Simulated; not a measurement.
## Li2ZnCl4 (Fd-3m): V_Cl, q = +1

Aim: the structure, spin and electronic states of V_Cl in Li2ZnCl4 (Fd-3m) with charge +1. The model is a cell of 56 host atoms with 1 Cl taken out.

Program: an electronic-structure code. Level of theory: plane-wave PAW DFT, PBEsol; relaxation and single points of a defect supercell at fixed charge in a uniform background. Results are calculated unless marked as measured.

## (1) Starting point

The cell holds 55 atoms: 16 Li, 8 Zn and 31 Cl. Cell: a = 10.231 Å, b = 10.231 Å, c = 10.231 Å, α = 90.0°, β = 90.0°, γ = 90.0°. It derives from Li2ZnCl4 (space group Fd-3m). Nearest the centre at fractional (0.378, 0.622, 0.622): Zn22 at 2.27 Å, Li12 at 2.52 Å, Li6 at 2.52 Å, Li1 at 2.52 Å, Cl50 at 3.52 Å, Cl55 at 3.52 Å, Cl32 at 3.52 Å, Cl47 at 3.62 Å. The cell carries charge +1.

The host's dielectric constants go in as inputs: 3.24 for the electrons alone, 8.06 with the ions, computed on the host (DFPT, PBEsol).

The cell's shortest repeat is 10.2 Å.

## (2) Relaxing the atoms, PBEsol

Random displacements of about 0.05 Å break the site symmetry at the start, so that the relaxation can reach a distorted minimum if there is one. Forces are taken at the zone centre alone. The cell holds 1 electron fewer than the neutral one, with a uniform background that keeps it neutral on the whole.

qp1.relax/input.yaml

```yaml
crystal:
  lattice:
    - [10.2311792, 0.0, 0.0]
    - [0.0, 10.2311792, 0.0]
    - [0.0, 0.0, 10.2311792]
  atoms:
    - { symbol: Li, position: [0.375, 0.375, 0.625] }
    - { symbol: Li, position: [0.375, 0.875, 0.125] }
    - { symbol: Li, position: [0.875, 0.375, 0.125] }
    - { symbol: Li, position: [0.875, 0.875, 0.625] }
    - { symbol: Li, position: [0.375, 0.125, 0.875] }
    - { symbol: Li, position: [0.375, 0.625, 0.375] }
    - { symbol: Li, position: [0.875, 0.125, 0.375] }
    - { symbol: Li, position: [0.875, 0.625, 0.875] }
    - { symbol: Li, position: [0.125, 0.125, 0.625] }
    - { symbol: Li, position: [0.125, 0.625, 0.125] }
    - { symbol: Li, position: [0.625, 0.125, 0.125] }
    - { symbol: Li, position: [0.625, 0.625, 0.625] }
    - { symbol: Li, position: [0.125, 0.375, 0.875] }
    - { symbol: Li, position: [0.125, 0.875, 0.375] }
    - { symbol: Li, position: [0.625, 0.375, 0.375] }
    - { symbol: Li, position: [0.625, 0.875, 0.875] }
    - { symbol: Zn, position: [0.0, 0.0, 0.0] }
    - { symbol: Zn, position: [0.0, 0.5, 0.5] }
    - { symbol: Zn, position: [0.5, 0.0, 0.5] }
    - { symbol: Zn, position: [0.5, 0.5, 0.0] }
    - { symbol: Zn, position: [0.25, 0.25, 0.25] }
    - { symbol: Zn, position: [0.25, 0.75, 0.75] }
    - { symbol: Zn, position: [0.75, 0.25, 0.75] }
    - { symbol: Zn, position: [0.75, 0.75, 0.25] }
    - { symbol: Cl, position: [0.37836869, 0.12163131, 0.12163131] }
    - { symbol: Cl, position: [0.37836869, 0.62163131, 0.62163131] }
    - { symbol: Cl, position: [0.87836869, 0.12163131, 0.62163131] }
    - { symbol: Cl, position: [0.87836869, 0.62163131, 0.12163131] }
    - { symbol: Cl, position: [0.37163131, 0.37163131, 0.87163131] }
    - { symbol: Cl, position: [0.37163131, 0.87163131, 0.37163131] }
    - { symbol: Cl, position: [0.87163131, 0.37163131, 0.37163131] }
    - { symbol: Cl, position: [0.87163131, 0.87163131, 0.87163131] }
    - { symbol: Cl, position: [0.37836869, 0.37836869, 0.37836869] }
    - { symbol: Cl, position: [0.37836869, 0.87836869, 0.87836869] }
    - { symbol: Cl, position: [0.87836869, 0.37836869, 0.87836869] }
    - { symbol: Cl, position: [0.87836869, 0.87836869, 0.37836869] }
    - { symbol: Cl, position: [0.37163131, 0.12836869, 0.62836869] }
    - { symbol: Cl, position: [0.37163131, 0.62836869, 0.12836869] }
    - { symbol: Cl, position: [0.87163131, 0.12836869, 0.12836869] }
    - { symbol: Cl, position: [0.87163131, 0.62836869, 0.62836869] }
    - { symbol: Cl, position: [0.12836869, 0.37163131, 0.62836869] }
    - { symbol: Cl, position: [0.12836869, 0.87163131, 0.12836869] }
    - { symbol: Cl, position: [0.62836869, 0.37163131, 0.12836869] }
    - { symbol: Cl, position: [0.62836869, 0.87163131, 0.62836869] }
    - { symbol: Cl, position: [0.12836869, 0.12836869, 0.87163131] }
    - { symbol: Cl, position: [0.12836869, 0.62836869, 0.37163131] }
    - { symbol: Cl, position: [0.62836869, 0.12836869, 0.37163131] }
    - { symbol: Cl, position: [0.62836869, 0.62836869, 0.87163131] }
    - { symbol: Cl, position: [0.12163131, 0.37836869, 0.12163131] }
    - { symbol: Cl, position: [0.12163131, 0.87836869, 0.62163131] }
    - { symbol: Cl, position: [0.62163131, 0.37836869, 0.62163131] }
    - { symbol: Cl, position: [0.62163131, 0.87836869, 0.12163131] }
    - { symbol: Cl, position: [0.12163131, 0.12163131, 0.37836869] }
    - { symbol: Cl, position: [0.12163131, 0.62163131, 0.87836869] }
    - { symbol: Cl, position: [0.62163131, 0.12163131, 0.87836869] }
    - { symbol: Cl, position: [0.62163131, 0.62163131, 0.37836869] }
  supercell: [1, 1, 1]
  defects: [{ vacancy: 25 }]
total_charge: 1
basis:
  ecutwfc: 420
  xc_grid: 2
hamiltonian:
  xc: pbesol
kpoints:
  mp_grid: { grid: [1, 1, 1] }
scf:
  occupations: { method: fixed }
  max_iter: 80
output:
  forces: true
  charged_corrections: { epsilon: 3.24, static_epsilon: 8.06 }
relax:
  f_tol: 0.02
  max_steps: 80
  random_displacement: { amplitude: 0.05, seed: 1553 }
checkpoint:
  write: "../qp1.relax.run"
  compress: false
  write_wavefunctions: true
  write_every: 100000
```

On the command line:

```
> dft run input.yaml --threads 4 --pin off --max-ram 6594MiB --backend cpu --events-out ev --progress --plain --runs-dir out
```

Numbers of over 12 decimals in the logs are rounded to 6 here.

Log:

```text
[... repeated set-up lines and file paths are left out, and long positions are rounded to six places ...]
Engine: dft, aarch64-unknown-linux-gnu
Pseudopotentials: kind: paw
Pseudopotential: Li, paw, valence charge 3, recommended cutoff 420 eV (normal), Li.paw
Pseudopotential: Zn, paw, valence charge 12, recommended cutoff 420 eV (normal), Zn.paw
Pseudopotential: Cl, paw, valence charge 7, recommended cutoff 420 eV (normal), Cl.paw
Functional definition: PBEsol
  exchange = pbesol_x
  correlation = pbesol_c
Crystal: 55 atoms, lattice volume = 1070.969 Å³
Basis set: ecut = 420 eV, 20863 PW (Γ), exchange–correlation on 144×144×144 points (8 copies of the dense FFT grid, shifted against one another)
Bands: 235, of which v1, the nominal top of the filled ones, is band 180 counted from 1 (179 counted from 0)
Symmetry: 1 space group operations
k-points: 1
Non-local potential: Li, projectors of the file, l = 0: 3, l = 1: 2, l = 2: 1
Non-local potential: Zn, projectors of the file, l = 0: 2, l = 1: 2, l = 2: 3, l = 3: 1
Non-local potential: Cl, projectors of the file, l = 0: 2, l = 1: 2, l = 2: 2
PAW form: soft (Blöchl's): semilocal exchange-correlation on the pseudo side does not see the compensation charge
PAW frozen core: Zn, regenerated for the run's functional, and the local potential with it (the file was generated under x = pbe(κ = 0.804, μ = 0.219515), c = pbe(β = 0.066725))
PAW frozen core: Cl, regenerated for the run's functional, and the local potential with it (the file was generated under x = pbe(κ = 0.804, μ = 0.219515), c = pbe(β = 0.066725))
PAW one-centre angular grid: Li, 110 points (default); XC on 64 Gauss nodes
PAW one-centre angular grid: Zn, 590 points (default); XC on 64 Gauss nodes
PAW one-centre angular grid: Cl, 110 points (default); XC on 64 Gauss nodes
Initial density: superposition of atomic densities (neutral atoms scaled as one to the charged cell's electrons: chi_scale 0, normalization atom), corrected by the library's trained network
Initial wavefunctions: pseudopotential atomic-orbital guess
Functional: x = pbesol(κ = 0.804, μ = 0.123457), c = pbesol(β = 0.046)
SCF iter   1: F=—  HF=-62466.570073 eV  |F-HF|=—  |Δ(HF+E_count)|=         —  Δρ=5.76e-3  dr2=6.17e-1  ethr=1.77e-3  ⟨swp⟩=6.0  Hψ=754  notcnv=0  defer=52
preconditioner: auto → Resta (q_TF=auto, 2.275 Å⁻¹)  ε∞=3.5  [insulator: Δε(μ)=2.927 eV  Ē_g=12.911 eV  n_scr=202 (ndim 8)  ℏωp=20.5 eV  f_vac=0.025  ε∞_Penn≈3.5]
SCF iter   2: F=—  HF=-62466.407626 eV  |F-HF|=—  |Δ(HF+E_count)|=   1.62e-1  Δρ=1.79e-3  dr2=1.08e-1  ethr=1.71e-4  ⟨swp⟩=2.0  Hψ=378  notcnv=0  defer=53
SCF iter   3: F=—  HF=-62466.381882 eV  |F-HF|=—  |Δ(HF+E_count)|=   2.57e-2  Δρ=1.41e-3  dr2=4.35e-2  ethr=3.00e-5  ⟨swp⟩=3.0  Hψ=325  notcnv=0  defer=53
SCF iter   4: F=—  HF=-62466.375477 eV  |F-HF|=—  |Δ(HF+E_count)|=   6.40e-3  Δρ=6.84e-4  dr2=9.09e-3  ethr=1.21e-5  ⟨swp⟩=3.0  Hψ=379  notcnv=0  defer=53
SCF iter   5: F=—  HF=-62466.380426 eV  |F-HF|=—  |Δ(HF+E_count)|=   4.95e-3  Δρ=1.38e-4  dr2=5.40e-4  ethr=2.52e-6  ⟨swp⟩=3.0  Hψ=320  notcnv=0  defer=53
SCF iter   6: F=—  HF=-62466.381303 eV  |F-HF|=—  |Δ(HF+E_count)|=   8.77e-4  Δρ=9.04e-5  dr2=1.02e-4  ethr=1.50e-7  ⟨swp⟩=2.0  Hψ=318  notcnv=0  defer=53
SCF iter   7: F=—  HF=-62466.381601 eV  |F-HF|=—  |Δ(HF+E_count)|=   2.98e-4  Δρ=1.18e-4  dr2=9.29e-5  ethr=2.84e-8  ⟨swp⟩=2.0  Hψ=318  notcnv=0  defer=53
SCF iter   8: F=-62466.381587 eV  HF=-62466.381577 eV  |F-HF|=9.96e-6  |Δ(HF+E_count)|=   2.39e-5  Δρ=1.40e-5  dr2=3.47e-6  ethr=2.78e-9  ⟨swp⟩=3.0  Hψ=752  notcnv=0
SCF 1 converged in 8 iterations: F = -62466.381587 eV  dr2 = 3.47e-6
  greatest PAW one-centre occupation: 1.000 electrons in one spin orbital (limit 2), on the Li atom at site 7 (counted from 0), in its partial waves of l = 0
relax step   1: F+E_penalty+E_count = -62466.38158655 eV  Δ(F+E_penalty+E_count) = +0.000e0 eV  max|allowed force component| = 1.126e0 eV/Å  Δτ_max = 0.0000 Å  (8 SCF iters, dr2 threshold 1.00e-5 eV, accepted)
[... the SCF cycles and remarks between the steps are left out from here to the last step ...]
relax step   2: F+E_penalty+E_count = -62467.18048203 eV  Δ(F+E_penalty+E_count) = -7.989e-1 eV  max|allowed force component| = 7.614e-1 eV/Å  Δτ_max = 0.1947 Å  (7 SCF iters, dr2 threshold 7.92e-5 eV, accepted)
relax step   3: F+E_penalty+E_count = -62467.49879480 eV  Δ(F+E_penalty+E_count) = -3.183e-1 eV  max|allowed force component| = 4.505e-1 eV/Å  Δτ_max = 0.2000 Å  (7 SCF iters, dr2 threshold 3.62e-5 eV, accepted)
relax step   4: F+E_penalty+E_count = -62467.63313362 eV  Δ(F+E_penalty+E_count) = -1.343e-1 eV  max|allowed force component| = 1.964e-1 eV/Å  Δτ_max = 0.1948 Å  (6 SCF iters, dr2 threshold 7.11e-5 eV, accepted)
relax step   5: F+E_penalty+E_count = -62467.68686135 eV  Δ(F+E_penalty+E_count) = -5.373e-2 eV  max|allowed force component| = 7.784e-2 eV/Å  Δτ_max = 0.1943 Å  (7 SCF iters, dr2 threshold 7.33e-6 eV, accepted)
relax step   6: F+E_penalty+E_count = -62467.69816780 eV  Δ(F+E_penalty+E_count) = -1.131e-2 eV  max|allowed force component| = 3.420e-2 eV/Å  Δτ_max = 0.1173 Å  (7 SCF iters, dr2 threshold 9.52e-7 eV, accepted)
SCF iter   1: F=—  HF=-62467.702271 eV  |F-HF|=—  |Δ(HF+E_count)|=         —  Δρ=1.29e-3  dr2=8.85e-3  ethr=4.36e-5  ⟨swp⟩=5.0  Hψ=476  notcnv=0  defer=53
SCF iter   2: F=—  HF=-62467.698806 eV  |F-HF|=—  |Δ(HF+E_count)|=   3.46e-3  Δρ=5.63e-4  dr2=1.53e-3  ethr=2.46e-6  ⟨swp⟩=2.0  Hψ=377  notcnv=0  defer=53
SCF iter   3: F=—  HF=-62467.698227 eV  |F-HF|=—  |Δ(HF+E_count)|=   5.80e-4  Δρ=5.76e-5  dr2=3.56e-5  ethr=4.26e-7  ⟨swp⟩=2.0  Hψ=269  notcnv=0  defer=49
SCF iter   4: F=—  HF=-62467.699623 eV  |F-HF|=—  |Δ(HF+E_count)|=   1.40e-3  Δρ=6.67e-5  dr2=2.99e-5  ethr=9.88e-9  ⟨swp⟩=3.0  Hψ=373  notcnv=0  defer=46
SCF iter   5: F=—  HF=-62467.699606 eV  |F-HF|=—  |Δ(HF+E_count)|=   1.67e-5  Δρ=8.23e-6  dr2=1.49e-6  ethr=8.30e-9  ⟨swp⟩=2.0  Hψ=322  notcnv=0  defer=46
SCF iter   6: F=—  HF=-62467.699607 eV  |F-HF|=—  |Δ(HF+E_count)|=   5.48e-7  Δρ=2.80e-6  dr2=1.98e-7  ethr=4.13e-10  ⟨swp⟩=2.0  Hψ=322  notcnv=0  defer=46
SCF iter   7: F=-62467.699607 eV  HF=-62467.699607 eV  |F-HF|=1.29e-8  |Δ(HF+E_count)|=   1.52e-7  Δρ=9.38e-7  dr2=1.58e-8  ethr=2.78e-11  ⟨swp⟩=4.0  Hψ=713  notcnv=0
SCF 7 converged in 7 iterations: F = -62467.699607 eV  dr2 = 1.58e-8
relax step   7: F+E_penalty+E_count = -62467.69960715 eV  Δ(F+E_penalty+E_count) = -1.439e-3 eV  max|allowed force component| = 6.100e-3 eV/Å  Δτ_max = 0.0216 Å  (7 SCF iters, accepted)
NSCF: frozen V_eff on 1 k-points
the band table was solved once a step of the walk had ended and its energy, with any forces and stress, was formed, with the checks that follow a solve (1140 applications of the Hamiltonian). They found nothing against the state; [...]
SCF converged after 7 iterations
Free energy (F): -62467.699607 eV
Harris-Foulkes:  -62467.699607 eV  (|F-HF|=1.29e-8)
Internal energy: -62467.699607 eV  (E = F + TS)
E sigma→0 (E₀):  -62467.699607 eV
Fermi energy:    1.983356 eV
--- Per-component energies (eV) ---
  E_band       = -2152.793982
  E_kinetic    = 6385.218711
  E_local      = -27085.360398  (includes V_loc(G=0)·N_el)
  E_nonlocal   = 5317.514229
  E_hartree    = 10469.323723
  E_xc         = -4529.542793
  E_vxc        = -4389.802400  (∫ρ·V_xc dr)
  E_paw        = -34564.901373  (= ΣΔE_a)
  E_vpaw       = -3319.011112  (= ΣTr[D̂ρ^β])
  E_aug_tail   = 0.000092  (compensation charges beyond the density's cutoff)
  E_ewald      = -18468.762033
  E_core_change = 8.810235  (= ΣΔE_core)
  E_smearing   = -0.000000  (= −TS)
  E_closure    = 0.000000  (closes the sum)
  E_deformation_potential = 10.577321  (in the stress; not in F)
  Σ components = -62467.699607   (vs F -62467.699607, Δ=0.00e0)
--- Forces (eV/Å), atoms counted from 1 ---
  atom   1  Li    -0.00094036     0.00207168     0.00165355
  atom   2  Li    -0.00078969    -0.00028660    -0.00244647
  [... 3 atoms left out ...]
  atom   6  Li    -0.00121957     0.00218801     0.00216412
  [... 5 atoms left out ...]
  atom  12  Li    -0.00200962     0.00046690     0.00198503
  [... 9 atoms left out ...]
  atom  22  Zn    -0.00610050     0.00535201     0.00565319
  [... 5 atoms left out ...]
  atom  28  Cl     0.00080964     0.00003872     0.00027409
  [... 3 atoms left out ...]
  atom  32  Cl    -0.00029730     0.00005959    -0.00008423
  [... 10 atoms left out ...]
  atom  43  Cl     0.00097302     0.00050760    -0.00079682
  [... 3 atoms left out ...]
  atom  47  Cl     0.00153386    -0.00086971    -0.00006650
  [... 2 atoms left out ...]
  atom  50  Cl    -0.00242899    -0.00002215    -0.00019137
  [... 4 atoms left out ...]
  atom  55  Cl    -0.00219981    -0.00045277    -0.00045213
  max |Σ_I F_I| component: 1.51e-5 eV/Å
--- Charged-cell corrections in eV (Makov–Payne, q = +1.000 e, ε = 8.060) ---
  F (periodic)     = -62467.699607  (uncorrected; the corrections below are reported, never added to it)
  E_corr1          = +0.247723  (monopole, q²α_M/2εL)
  F Makov-Payne    = -62467.451884  (F + E_corr1; no measured alignment; for a localised charge, not one spread in a band: unchecked)
  no potential alignment in this run, which stands beside a crystal: run the host's input off dft write-host-input, and read the two finished runs by dft place-levels (neither reads a slab, a wire or a sheet, whose cell leaves a vacuum)
--- Band table (eV) ---
  k-point 0: bands = ["-40.8846", "-40.8844", "-40.8828", "-40.8554", [... 227 left out ...] "11.7133", "11.7201", "11.7635", "11.7641"]
--- Relaxed structure (7 steps of the walk, 7 accepted, 0 SCFs on fresh bases) ---
  F+E_penalty+E_count = -62467.69960715 eV   max|allowed force component| = 6.100e-3 eV/Å
  atoms:
    - { symbol: Li, position: [0.381730, 0.343491, 0.617824] }
    - { symbol: Li, position: [0.378123, 0.879111, 0.130453] }
    [... 3 atoms left out ...]
    - { symbol: Li, position: [0.381702, 0.617729, 0.343469] }
    [... 5 atoms left out ...]
    - { symbol: Li, position: [0.656063, 0.617866, 0.617753] }
    [... 9 atoms left out ...]
    - { symbol: Zn, position: [0.195404, 0.804048, 0.804070] }
    [... 5 atoms left out ...]
    - { symbol: Cl, position: [0.371244, 0.373874, 0.862634] }
    [... 3 atoms left out ...]
    - { symbol: Cl, position: [0.378536, 0.380525, 0.380578] }
    [... 10 atoms left out ...]
    - { symbol: Cl, position: [0.625606, 0.862638, 0.628221] }
    [... 3 atoms left out ...]
    - { symbol: Cl, position: [0.625587, 0.628214, 0.862631] }
    [... 2 atoms left out ...]
    - { symbol: Cl, position: [0.619042, 0.380570, 0.620947] }
    [... 4 atoms left out ...]
    - { symbol: Cl, position: [0.619006, 0.620935, 0.380565] }
```

The job ended after 35 s (4 threads of Arm Neoverse V2, shared host; peak memory 1.1 GiB).

Step by step:

```tsv
step	energy less that of the first step (eV)	largest force component (eV/Å)
1	0.0000	1.1259
2	-0.7989	0.7614
3	-1.1172	0.4505
4	-1.2515	0.1964
5	-1.3053	0.0778
6	-1.3166	0.0342
7	-1.3180	0.0061
```

The atoms that moved most (Å, from the sites as typed, ahead of the random displacement, the mean shift of all atoms taken out):

```tsv
atom	dx	dy	dz	length
Zn22	-0.555	0.555	0.555	0.961
Li12	0.321	-0.071	-0.073	0.337
Li6	0.072	-0.073	-0.321	0.337
Li1	0.072	-0.321	-0.072	0.337
Cl39	0.130	0.012	0.012	0.131
Cl37	-0.012	0.012	-0.130	0.131
Cl36	-0.012	-0.129	0.012	0.130
Zn17	-0.056	0.054	0.055	0.095
```

The largest force component ends at 0.0061 eV/Å, within the tolerance of 0.02 eV/Å. The energy fell by 1.32 eV, counted from the randomly displaced start.

Neighbours of the ideal centre at the end:

```tsv
atom	distance (Å)
Li12	2.842
Li1	2.846
Li6	2.846
Zn22	3.236
Cl55	3.485
Cl50	3.485
Cl32	3.488
Cl47	3.533
Cl43	3.533
Cl29	3.537
Cl28	3.537
Cl40	3.541
Cl45	3.541
```

(Continued in part 2 of 2.)

[Logs are printed without paths, hosts, clocks, repeated set-up lines and the standing remarks that a program may print on its own settings, such as how far it seeks lower states.]

[Hosts, paths, dates, database ids (printed as entryN), source tags and the programs' standing remarks are cut or masked in the printed files.]

[A defect's name tells the site on which it was built; relaxed atoms can leave that site.]

[For some hosts the program warned that the k-mesh of the response run may be too coarse for force constants and the static dielectric constant; such warnings are not shown here.]
